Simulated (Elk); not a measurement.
# Dielectric function and optical constants of TiSe2, part 2 of 2

Aim: the dielectric function of TiSe2, and the optical constants that follow from it. The cell comes from an older database entry, whose edges can differ from later determinations, mostly by under a per cent.

Elk 11.2.3 (patched build); DFT, PBE, all-electron APW+lo, Dirac cores, scalar-relativistic bands, independent-particle optical response without local fields.

So far. Step 2 (Ground state): There are states at the Fermi level within the smearing, so the occupations stay smeared and the carriers get a Drude term.

### Step 3. Independent particles (continued)

Sum at mesh points, not converged in k. Table of Im ε by photon energy; read off at these points:

```
photon energy (eV)  E ∥ x  E ∥ z
              0.50   18.0   6.62
              1.00   30.1   6.51
              1.16   30.5   6.75
              1.50   23.4   7.91
              2.00   9.74   5.61
              2.50   9.24   6.42
              3.00   9.52   7.75
              3.50   10.4   11.7
              3.69   10.6   12.4
              4.00   9.98   11.2
              4.50   8.91   10.3
              5.00   6.56   7.42
              5.50   5.37   6.39
              6.00   3.80   4.86
              6.50   2.58   4.22
              7.00   2.41   3.67
              7.50   2.79   4.69
              8.00   3.83   5.39
              8.42   4.69   6.27
              8.50   4.81   6.01
              8.75   5.07   5.38
              9.00   4.95   5.89
              9.50   4.89   4.03
             10.00   4.16   3.48
             10.50   3.43   3.81
             11.00   3.33   3.55
             11.50   3.01   3.03
             12.00   2.47   2.53
             12.50   2.21   2.28
             13.00   1.90   2.18
             13.50   1.61   1.53
             14.00   1.82   1.40
             14.50   1.18   1.09
             15.00   1.10  0.868
             15.50  0.885  0.727
             16.00  0.695  0.677
             16.50  0.600  0.635
             17.00  0.509  0.487
             17.50  0.462  0.492
             18.00  0.384  0.435
             18.50  0.362  0.394
             19.00  0.298  0.357
             19.50  0.268  0.296
             20.00  0.238  0.217
             20.50  0.263  0.233
             21.00  0.221  0.211
             21.50  0.197  0.192
```

Values under 1 per cm are given as 1; sum at mesh points, not converged in k. Absorption coefficient against photon energy:

```
photon energy (eV)  E ∥ x (1/cm)  E ∥ z (1/cm)
             0.495         1.1e5         52099
             0.990         3.1e5         97161
             1.485         5.5e5         1.7e5
             1.980         4.2e5         1.8e5
             2.475         4.6e5         2.5e5
             3.025         5.4e5         3.6e5
             3.520         7.0e5         6.4e5
             4.015         8.6e5         8.2e5
             4.510         1.0e6         9.8e5
             5.005         1.1e6         9.6e5
             5.500         1.1e6         9.9e5
             5.995         1.0e6         9.7e5
             6.490         8.2e5         9.5e5
             6.985         6.4e5         7.6e5
             7.480         6.6e5         9.2e5
             7.975         8.3e5         1.1e6
             8.525         1.2e6         1.5e6
             9.020         1.4e6         1.7e6
             9.515         1.5e6         1.6e6
            10.010         1.7e6         1.4e6
            10.505         1.6e6         1.6e6
            11.000         1.7e6         1.8e6
            11.495         1.7e6         1.8e6
            11.990         1.8e6         1.8e6
            12.485         1.7e6         1.8e6
            12.980         1.7e6         1.8e6
            13.475         1.6e6         1.8e6
            14.025         1.8e6         1.8e6
            14.520         1.7e6         1.7e6
            15.015         1.6e6         1.6e6
            15.510         1.6e6         1.5e6
            16.005         1.5e6         1.4e6
            16.500         1.4e6         1.3e6
            16.995         1.3e6         1.3e6
            17.490         1.2e6         1.1e6
            17.985         1.1e6         1.1e6
            18.480         1.0e6         1.0e6
            18.975         8.4e5         9.4e5
            19.525         7.0e5         8.1e5
            20.020         5.9e5         6.0e5
            20.515         5.8e5         5.3e5
            21.010         5.1e5         4.7e5
            21.505         4.2e5         4.2e5
```

The reflectivity at normal incidence has structure finer than the step of the table below, so its rows give means over 1 eV, whole bins alone (the curve runs from 0.330 to 21.9 eV). Peaks (eV: height): E ∥ x 1.5: 58.9, 4.8: 43.6, 12.0: 38.5, 15.7: 45.7; E ∥ z 4.6: 41.2, 9.1: 38.0, 14.8: 47.9.

Sum at mesh points, not converged in k. Reflectivity at normal incidence against photon energy; means over each step:

```
photon energy (eV)  E ∥ x (%)  E ∥ z (%)
                 1       54.8       33.6
                 2       43.8       30.9
                 3       36.1       34.5
                 4       40.5       39.7
                 5       41.7       37.4
                 6       36.5       31.3
                 7       17.1       21.7
                 8       19.8       27.6
                 9       28.0       35.2
                10       33.6       31.7
                11       33.2       35.2
                12       36.6       38.0
                13       37.0       40.5
                14       38.0       44.0
                15       42.4       46.7
                16       44.6       41.3
                17       42.1       39.6
                18       37.3       32.9
                19       31.5       31.0
                20       20.8       24.4
                21       14.7       14.7
```

The loss function −Im 1/ε at q → 0 has structure finer than the step of the table below, so its rows give means over 1 eV, whole bins alone (the curve runs from 0.330 to 21.9 eV). Peaks (eV: height): E ∥ x 19.9: 3.86; E ∥ z 20.0: 4.45.

Sum at mesh points, not converged in k. Loss function −Im 1/ε at q → 0 against energy loss; means over each step:

```
energy loss (eV)   E ∥ x   E ∥ z
               1  0.0291  0.0435
               2  0.0859  0.0539
               3  0.0898  0.0501
               4  0.0983  0.0791
               5   0.141   0.131
               6   0.246   0.195
               7   0.358   0.226
               8   0.204   0.168
               9   0.202   0.186
              10   0.231   0.261
              11   0.281   0.255
              12   0.317   0.305
              13   0.394   0.338
              14   0.426   0.405
              15   0.533   0.541
              16   0.717   0.857
              17    1.14    1.26
              18    1.86    1.81
              19    3.11    2.70
              20    3.52    3.87
              21    2.76    2.78
```

From ε follow the optical constants at some laser and lamp lines:

```
wavelength (nm)   n x    k x  R (%) x   1/α x   n z    k z  R (%) z  1/α z
           1064  4.51  3.377     56.8   25 nm  3.41  0.990     33.3  85 nm
            633  2.31  2.133     40.4   24 nm  3.08  0.903     29.5  56 nm
            532  2.56  1.850     36.4   23 nm  3.20  0.972     31.2  44 nm
            450  2.63  1.717     34.8   21 nm  3.26  1.001     31.9  36 nm
            405  2.74  1.781     36.1   18 nm  3.43  1.202     34.9  27 nm
            248  1.58  2.080     42.5  9.5 nm  1.95  1.901     36.7  10 nm
            193  1.04  1.293     28.8   12 nm  1.53  1.482     28.8  10 nm
```

In reflection the computed colour is grey: x = 0.316, y = 0.330, luminous reflectivity 34 %.

### Step 4. Results

| Property | Result |
| --- | --- |
| Drude plasma energy, first axis | 2.61 eV |

In words: At this level (PBE, independent particles) TiSe2 is a metal with a Drude plasma energy of 2.6 eV along x and 1.5 eV along z. The mesh is too coarse to trust the carriers' weight, the reflectivity or the colour to better than tens of per cent. Along x the bare Drude plasma energy is 2.6 eV; Re ε first rises through zero at 0.40 eV, far lower, because interband transitions screen the carriers. Im ε is 23 there, so the loss peak at that energy is weak. In reflection the computed colour is grey: x = 0.316, y = 0.330, luminous reflectivity 34 %. The carriers' damping of 0.2 eV is typed, not computed; at 0.8 eV the carriers give 9 % of Im ε along the first axis; the rest comes from the sum over bands, which at low energy also holds close bands and the noise of the mesh. The run has no spin polarisation; magnetic order or correlation, untested here, could change the spectrum. The sum runs over mesh points 0.21 Å⁻¹ apart with no interpolation, so peaks are partly noise of the mesh, and the Drude plasma energy, a sum over the Fermi surface, isn't converged.

Run times and hardware (Elk, PBE, LAPW, TiSe2, 3 atoms, k-mesh 10×10×5), all on 4 threads of Intel Xeon at 2.70GHz, shared host:

| run | wall time |
| --- | --- |
| SCF | 36 s |
| independent-particle spectrum | 4.9 s |

Each time is that of one step. Some steps read the files of earlier runs, which need not all be listed here.

[Machine, clock and banner lines and Python warnings are left out of the logs.]

[Logs are printed without paths, hosts, clocks, repeated set-up lines and the standing remarks that a program may print on its own settings, such as how far it seeks lower states.]

[Hosts, paths, dates, database ids (printed as entryN), source tags and the programs' standing remarks are cut or masked in the printed files.]
